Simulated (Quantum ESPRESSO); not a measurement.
# Grüneisen parameters and expansion of CaS (Fm-3m), part 2 of 8

Aim: how the vibrations of CaS shift with volume, and the expansion that follows.

Experimental results on record:
- heat capacity C_P per formula unit 47.4 J/mol/K near room temperature (given in “High-Throughput Prediction of Finite-Temperature Properties using the Quasi-Harmonic Approximation”, 2016, arXiv:1603.06924)

Quantum ESPRESSO 7.5; DFT LDA, scalar-relativistic, plane waves, GBRV ultrasoft pseudopotentials.

So far. Step 2 (Probe on a coarse mesh): The start is under -3.8 GPa at this level and looks like an insulator or semiconductor on this mesh.

The database entry behind the starting cell differs from later determinations by our own check (0.1 to 0.3 % short, probably kX units), so it need not match the best structure at ambient conditions.

### Step 3. Finding the static equilibrium

Phonons are second derivatives about a minimum, so cell and atoms are relaxed first, inside the symmetry of the start.

The input, relax.in:

```
&control
   calculation = 'vc-relax'
   prefix = 'x'
   outdir = './tmp'
   pseudo_dir = './pseudo'
   tprnfor = .true.
   tstress = .true.
   forc_conv_thr = 2.0d-05
   etot_conv_thr = 1.0d-07
   nstep = 40
/
&system
   ibrav = 0
   nat = 2
   ntyp = 2
   ecutwfc = 40.0
   ecutrho = 240.0
   occupations = 'fixed'
   nbnd = 10
/
&electrons
   conv_thr = 1.0d-11
   mixing_beta = 0.7
   electron_maxstep = 100
/
&ions
/
&cell
   press_conv_thr = 0.1
/
ATOMIC_SPECIES
 Ca     40.0780  Ca.upf
 S      32.0600  S.upf
CELL_PARAMETERS angstrom
     0.000000000    2.843000000    2.843000000
     2.843000000    0.000000000    2.843000000
     2.843000000    2.843000000    0.000000000
ATOMIC_POSITIONS crystal
 Ca     0.000000000   0.000000000   0.000000000
 S      0.500000000   0.500000000   0.500000000
K_POINTS automatic
 8 8 8 0 0 0
```

Run with:

```console
$ OMP_NUM_THREADS=1 mpirun -n 4 pw.x -nk 4 -in relax.in > relax.out
```

Log:

```text
[banner, memory and clock lines left out]
Program PWSCF v.7.5

     Message from routine setup:
     using ibrav=0 with symmetry is DISCOURAGED, use correct ibrav instead

     G-vector sticks info

     bravais-lattice index     =            0
     lattice parameter (alat)  =       7.5979  a.u.
     unit-cell volume          =     310.1396 (a.u.)^3
     number of atoms/cell      =            2
     number of atomic types    =            2
     number of electrons       =        16.00
     number of Kohn-Sham states=           10
     kinetic-energy cutoff     =      40.0000  Ry
     charge density cutoff     =     240.0000  Ry
     scf convergence threshold =      1.0E-11
     mixing beta               =       0.7000
     number of iterations used =            8  plain     mixing
     energy convergence thresh.=      1.0E-07
     force convergence thresh. =      2.0E-05
     press convergence thresh. =      1.0E-01
     Exchange-correlation=  SLA  PZ   NOGX NOGC
                           (   1   1   0   0   0   0   0)
     nstep                     =           40

     celldm(1)=   7.597850  celldm(2)=   0.000000  celldm(3)=   0.000000
     celldm(4)=   0.000000  celldm(5)=   0.000000  celldm(6)=   0.000000

     crystal axes: (cart. coord. in units of alat)
               a(1) = (   0.000000   0.707107   0.707107 )
               a(2) = (   0.707107   0.000000   0.707107 )
               a(3) = (   0.707107   0.707107   0.000000 )

     reciprocal axes: (cart. coord. in units 2 pi/alat)
               b(1) = ( -0.707107  0.707107  0.707107 )
               b(2) = (  0.707107 -0.707107  0.707107 )
               b(3) = (  0.707107  0.707107 -0.707107 )

     PseudoPot. # 1 for Ca read from file:
     ./pseudo/Ca.upf
     Pseudo is Ultrasoft + core correction, Zval = 10.0
     Using radial grid of  845 points,  6 beta functions with:
                l(1) =   0
                l(2) =   0
                l(3) =   1
                l(4) =   1
                l(5) =   2
                l(6) =   2
     Q(r) pseudized with  8 coefficients,  rinner =    1.500   1.500   1.500
                                                       1.500   1.500

     PseudoPot. # 2 for S  read from file:
     ./pseudo/S.upf
     Pseudo is Ultrasoft + core correction, Zval =  6.0
     Using radial grid of  907 points,  6 beta functions with:
                l(1) =   0
                l(2) =   0
                l(3) =   1
                l(4) =   1
                l(5) =   2
                l(6) =   2
     Q(r) pseudized with  8 coefficients,  rinner =    1.300   1.300   1.300
                                                       1.300   1.300

     atomic species   valence    mass     pseudopotential
     Ca               10.00    40.07800     Ca( 1.00)
     S                 6.00    32.06000     S ( 1.00)

     48 Sym. Ops., with inversion, found

   Cartesian axes

     site n.     atom                  positions (alat units)
         1        Ca     tau(   1) = (   0.0000000   0.0000000   0.0000000  )
         2        S      tau(   2) = (   0.7071068   0.7071068   0.7071068  )

     number of k points=    29
                       cart. coord. in units 2pi/alat
        k(    1) = (   0.0000000   0.0000000   0.0000000), wk =   0.0039062
        k(    2) = (   0.0883883   0.0883883  -0.0883883), wk =   0.0312500
        k(    3) = (   0.1767767   0.1767767  -0.1767767), wk =   0.0312500
        k(    4) = (   0.2651650   0.2651650  -0.2651650), wk =   0.0312500
        k(    5) = (  -0.3535534  -0.3535534   0.3535534), wk =   0.0156250
        k(    6) = (   0.1767767   0.0000000   0.0000000), wk =   0.0234375
        k(    7) = (   0.2651650   0.0883883  -0.0883883), wk =   0.0937500
        k(    8) = (   0.3535534   0.1767767  -0.1767767), wk =   0.0937500
        k(    9) = (  -0.2651650  -0.4419417   0.4419417), wk =   0.0937500
        k(   10) = (  -0.1767767  -0.3535534   0.3535534), wk =   0.0937500
        k(   11) = (  -0.0883883  -0.2651650   0.2651650), wk =   0.0937500
        k(   12) = (   0.0000000  -0.1767767   0.1767767), wk =   0.0468750
        k(   13) = (   0.3535534   0.0000000   0.0000000), wk =   0.0234375
        k(   14) = (   0.4419417   0.0883883  -0.0883883), wk =   0.0937500
        k(   15) = (  -0.1767767  -0.5303301   0.5303301), wk =   0.0937500
        k(   16) = (  -0.0883883  -0.4419417   0.4419417), wk =   0.0937500
[...]
Dense  grid:    19579 G-vectors     FFT dimensions: (  40,  40,  40)

     Smooth grid:    10657 G-vectors     FFT dimensions: (  32,  32,  32)

     Check: negative core charge=   -0.000001

     Initial potential from superposition of free atoms

     starting charge      15.9952, renormalised to      16.0000
     Starting wfcs are   14 randomized atomic wfcs

     per-process dynamical memory:    35.9 Mb

     Self-consistent Calculation

     iteration #  1     ecut=    40.00 Ry     beta= 0.70
     Davidson diagonalization with overlap
     ethr =  1.00E-02,  avg # of iterations =  2.1

     Threshold (ethr) on eigenvalues was too large:
     Diagonalizing with lowered threshold

     Davidson diagonalization with overlap
     ethr =  4.70E-04,  avg # of iterations =  1.7

     total energy              =     -99.30608487 Ry
     estimated scf accuracy    <       0.07088639 Ry

     iteration #  2     ecut=    40.00 Ry     beta= 0.70
     Davidson diagonalization with overlap
     ethr =  4.43E-04,  avg # of iterations =  2.7

     total energy              =     -99.32518760 Ry
     estimated scf accuracy    <       0.02777482 Ry

     iteration #  3     ecut=    40.00 Ry     beta= 0.70
     Davidson diagonalization with overlap
     ethr =  1.74E-04,  avg # of iterations =  2.5

     total energy              =     -99.33003367 Ry
     estimated scf accuracy    <       0.00062992 Ry

     iteration #  4     ecut=    40.00 Ry     beta= 0.70
     Davidson diagonalization with overlap
     ethr =  3.94E-06,  avg # of iterations = 10.1

     total energy              =     -99.33047827 Ry
     estimated scf accuracy    <       0.00101698 Ry

     iteration #  5     ecut=    40.00 Ry     beta= 0.70
     Davidson diagonalization with overlap
     ethr =  3.94E-06,  avg # of iterations =  3.8

     total energy              =     -99.33071451 Ry
     estimated scf accuracy    <       0.00000220 Ry

     iteration #  6     ecut=    40.00 Ry     beta= 0.70
     Davidson diagonalization with overlap
     ethr =  1.38E-08,  avg # of iterations =  6.2

     total energy              =     -99.33072086 Ry
     estimated scf accuracy    <       0.00000023 Ry

[...]
Using radial grid of  907 points,  6 beta functions with:
                l(1) =   0
                l(2) =   0
                l(3) =   1
                l(4) =   1
                l(5) =   2
                l(6) =   2
     Q(r) pseudized with  8 coefficients,  rinner =    1.300   1.300   1.300
[...]
atomic species   valence    mass     pseudopotential
     Ca               10.00    40.07800     Ca( 1.00)
     S                 6.00    32.06000     S ( 1.00)

     48 Sym. Ops., with inversion, found

   Cartesian axes

     site n.     atom                  positions (alat units)
         1        Ca     tau(   1) = (   0.0000000   0.0000000  -0.0000000  )
         2        S      tau(   2) = (   0.6918308   0.6918308   0.6918308  )

     number of k points=    29
                       cart. coord. in units 2pi/alat
[...]
k(   22) = (   0.3613600   0.1806800   0.0000000), wk =   0.0937500
        k(   23) = (  -0.2710200  -0.4517000   0.6323801), wk =   0.1875000
        k(   24) = (  -0.1806800  -0.3613600   0.5420400), wk =   0.0937500
        k(   25) = (  -0.1806800  -0.5420400   0.7227201), wk =   0.0937500
        k(   26) = (  -0.0903400  -0.4517000   0.6323801), wk =   0.1875000
        k(   27) = (   0.0000000  -0.3613600   0.5420400), wk =   0.0937500
        k(   28) = (  -0.7227201   0.1806800  -0.0000000), wk =   0.0468750
        k(   29) = (  -0.7227201   0.3613600   0.0000000), wk =   0.0234375

     Dense  grid:    18149 G-vectors     FFT dimensions: (  40,  40,  40)

     Smooth grid:     9841 G-vectors     FFT dimensions: (  30,  30,  30)

     Check: negative core charge=   -0.000001

     Initial potential from superposition of free atoms

     starting charge      15.9952, renormalised to      16.0000
     Starting wfcs are   14 randomized atomic wfcs

     per-process dynamical memory:    39.2 Mb

     Self-consistent Calculation

[...]
c_bands:  2 eigenvalues not converged
     c_bands:  1 eigenvalues not converged
     c_bands:  1 eigenvalues not converged
     c_bands:  1 eigenvalues not converged
[...]
total energy              =     -99.33342775 Ry
[...]
iteration #  9     ecut=    40.00 Ry     beta= 0.70
     Davidson diagonalization with overlap
     ethr =  9.89E-11,  avg # of iterations =  5.0

     total energy              =     -99.33342776 Ry
     estimated scf accuracy    <          5.7E-10 Ry

     iteration # 10     ecut=    40.00 Ry     beta= 0.70
     Davidson diagonalization with overlap
     ethr =  3.59E-12,  avg # of iterations =  4.4

     total energy              =     -99.33342776 Ry
     estimated scf accuracy    <          4.4E-10 Ry

     iteration # 11     ecut=    40.00 Ry     beta= 0.70
     Davidson diagonalization with overlap
     ethr =  2.76E-12,  avg # of iterations =  1.0

     total energy              =     -99.33342776 Ry
     estimated scf accuracy    <          2.7E-10 Ry

     iteration # 12     ecut=    40.00 Ry     beta= 0.70
     Davidson diagonalization with overlap
     ethr =  1.67E-12,  avg # of iterations =  2.1

     total energy              =     -99.33342776 Ry
     estimated scf accuracy    <          4.0E-12 Ry

     iteration # 13     ecut=    40.00 Ry     beta= 0.70
     Davidson diagonalization with overlap
     ethr =  1.00E-13,  avg # of iterations =  3.9

     total energy              =     -99.33342776 Ry
     estimated scf accuracy    <          1.3E-12 Ry

     iteration # 14     ecut=    40.00 Ry     beta= 0.70
     Davidson diagonalization with overlap
     ethr =  1.00E-13,  avg # of iterations =  1.9

     total energy              =     -99.33342776 Ry
     estimated scf accuracy    <          4.2E-13 Ry

     iteration # 15     ecut=    40.00 Ry     beta= 0.70
     Davidson diagonalization with overlap
     ethr =  1.00E-13,  avg # of iterations =  1.0

     total energy              =     -99.33342776 Ry
     estimated scf accuracy    <          1.7E-13 Ry

     iteration # 16     ecut=    40.00 Ry     beta= 0.70
     Davidson diagonalization with overlap
     ethr =  1.00E-13,  avg # of iterations =  1.0

     End of self-consistent calculation

          k = 0.0000 0.0000 0.0000 (  1243 PWs)   bands (ev):

[...]
k = 0.0903 0.0903-0.0903 (  1254 PWs)   bands (ev):

[...]
k = 0.1807 0.1807-0.1807 (  1245 PWs)   bands (ev):

[...]
k = 0.2710 0.2710-0.2710 (  1251 PWs)   bands (ev):

[...]
k = 0.1807 0.0000 0.0000 (  1251 PWs)   bands (ev):

[...]
k = 0.2710 0.0903-0.0903 (  1249 PWs)   bands (ev):

[...]
k = 0.3614 0.1807-0.1807 (  1247 PWs)   bands (ev):

[...]
k = 0.3614 0.0000 0.0000 (  1243 PWs)   bands (ev):

[...]
k = 0.4517 0.0903-0.0903 (  1250 PWs)   bands (ev):

[...]
k =-0.0903-0.4517 0.4517 (  1238 PWs)   bands (ev):

[...]
k =-0.0000-0.3614 0.3614 (  1243 PWs)   bands (ev):

[...]
k = 0.5420 0.0000 0.0000 (  1246 PWs)   bands (ev):

[...]
k =-0.0903-0.6324 0.6324 (  1236 PWs)   bands (ev):

[...]
k =-0.0000-0.5420 0.5420 (  1234 PWs)   bands (ev):

[...]
k =-0.7227 0.0000 0.0000 (  1234 PWs)   bands (ev):

[...]
k = 0.3614 0.1807 0.0000 (  1254 PWs)   bands (ev):

   -32.0223 -13.4042 -13.3136 -13.2862  -4.3656   4.1774   5.5781   5.5999
    10.1305  11.8702

          k =-0.2710-0.4517 0.6324 (  1241 PWs)   bands (ev):

   -32.0173 -13.4457 -13.3323 -13.2965  -4.1439   3.7920   5.0853   5.3284
    10.7015  12.4598

          k =-0.1807-0.3614 0.5420 (  1244 PWs)   bands (ev):

   -32.0152 -13.4635 -13.3368 -13.3032  -4.0488   3.6467   4.8808   5.2284
    11.4473  11.7893

          k =-0.1807-0.5420 0.7227 (  1240 PWs)   bands (ev):

   -32.0153 -13.4281 -13.3399 -13.3212  -4.2091   4.0238   5.3197   5.3631
     9.6231  12.2960

          k =-0.0903-0.4517 0.6324 (  1234 PWs)   bands (ev):

   -32.0133 -13.4221 -13.3697 -13.3268  -4.1179   4.1738   4.7258   5.2050
    10.4286  12.2316

          k = 0.0000-0.3614 0.5420 (  1237 PWs)   bands (ev):

   -32.0141 -13.4240 -13.3755 -13.3132  -4.0892   4.0268   4.7111   5.1725
    11.4039  11.5419

          k =-0.7227 0.1807-0.0000 (  1230 PWs)   bands (ev):

   -32.0125 -13.4257 -13.3508 -13.3433  -4.1926   4.2187   5.2209   5.2322
     9.4414  12.4067

          k =-0.7227 0.3614 0.0000 (  1232 PWs)   bands (ev):

   -32.0124 -13.3883 -13.3883 -13.3514  -4.1130   4.6019   4.6019   4.8164
    11.2699  11.2699

     highest occupied, lowest unoccupied level (ev):     6.5579    8.5310

!    total energy              =     -99.33342776 Ry
     estimated scf accuracy    <          4.2E-14 Ry

     The total energy is the sum of the following terms:
     one-electron contribution =     -25.45642761 Ry
     hartree contribution      =      18.19028750 Ry
     xc contribution           =     -20.31615146 Ry
     ewald contribution        =     -71.75113620 Ry

     convergence has been achieved in  16 iterations

     Forces acting on atoms (cartesian axes, Ry/au):

     atom    1 type  1   force =    -0.00000000    0.00000000    0.00000000
     atom    2 type  2   force =     0.00000000    0.00000000    0.00000000

     Total force =     0.000000     Total SCF correction =     0.000000

     Computing stress (Cartesian axis) and pressure

          total   stress  (Ry/bohr**3)                   (kbar)     P=        0.05
   0.00000031   0.00000000   0.00000000            0.05        0.00        0.00
   0.00000000   0.00000031   0.00000000            0.00        0.05        0.00
   0.00000000   0.00000000   0.00000031            0.00        0.00        0.05

     XML data file, charge density, pseudopotentials, collected wavefunctions
```

It took 20 s on 4 MPI ranks of Arm Neoverse V1, shared host.

Step by step:

| step | energy less that of the first step (eV) | largest force (eV/Å) | volume (Å³) |
| --- | --- | --- | --- |
| 1 | 0.0000 | 0.0000 | 45.96 |
| 2 | -0.0188 | 0.0000 | 45.06 |
| 3 | -0.0349 | 0.0000 | 43.73 |
| 4 | -0.0370 | 0.0000 | 42.99 |
| 5 | -0.0370 | 0.0000 | 43.04 |
| 6 | -0.0370 | 0.0000 | 43.04 |
| 7 | -0.0368 | 0.0000 | 43.04 |

| conventional cell, symmetrised | before | after | change |
| --- | --- | --- | --- |
| a (Å) | 5.686 | 5.563 | -2.2 % |
| b (Å) | 5.686 | 5.563 | -2.2 % |
| c (Å) | 5.686 | 5.563 | -2.2 % |
| volume (Å³/atom) | 22.98 | 21.52 | -6.3 % |

Final coordinates:

```xyz
2
Lattice="0.0000 2.7816 2.7816 2.7816 0.0000 2.7816 2.7816 2.7816 0.0000" Properties=species:S:1:pos:R:3 pbc="T T T"
Ca    0.0000    0.0000    0.0000
S     2.7816    2.7816    2.7816
```

This step gave:

| Item | Value |
| --- | --- |
| volume per atom | 21.52 Å³ |
| pressure | 0.005 GPa |
| gap on the k-mesh | 1.973 eV |

After the last step pw.x solved the final cell once more on a basis chosen for it, which moves the energy without moving the atoms.

[end of part 2 of 8]

[Logs are printed without paths, hosts, clocks, repeated set-up lines and the standing remarks that a program may print on its own settings, such as how far it seeks lower states.]

[Hosts, paths, dates, database ids (printed as entryN), source tags and the programs' standing remarks are cut or masked in the printed files.]

[A step with changed settings may run another functional than the one named; its input shows which.]

[Of the runs on displaced cells, only some may be shown.]
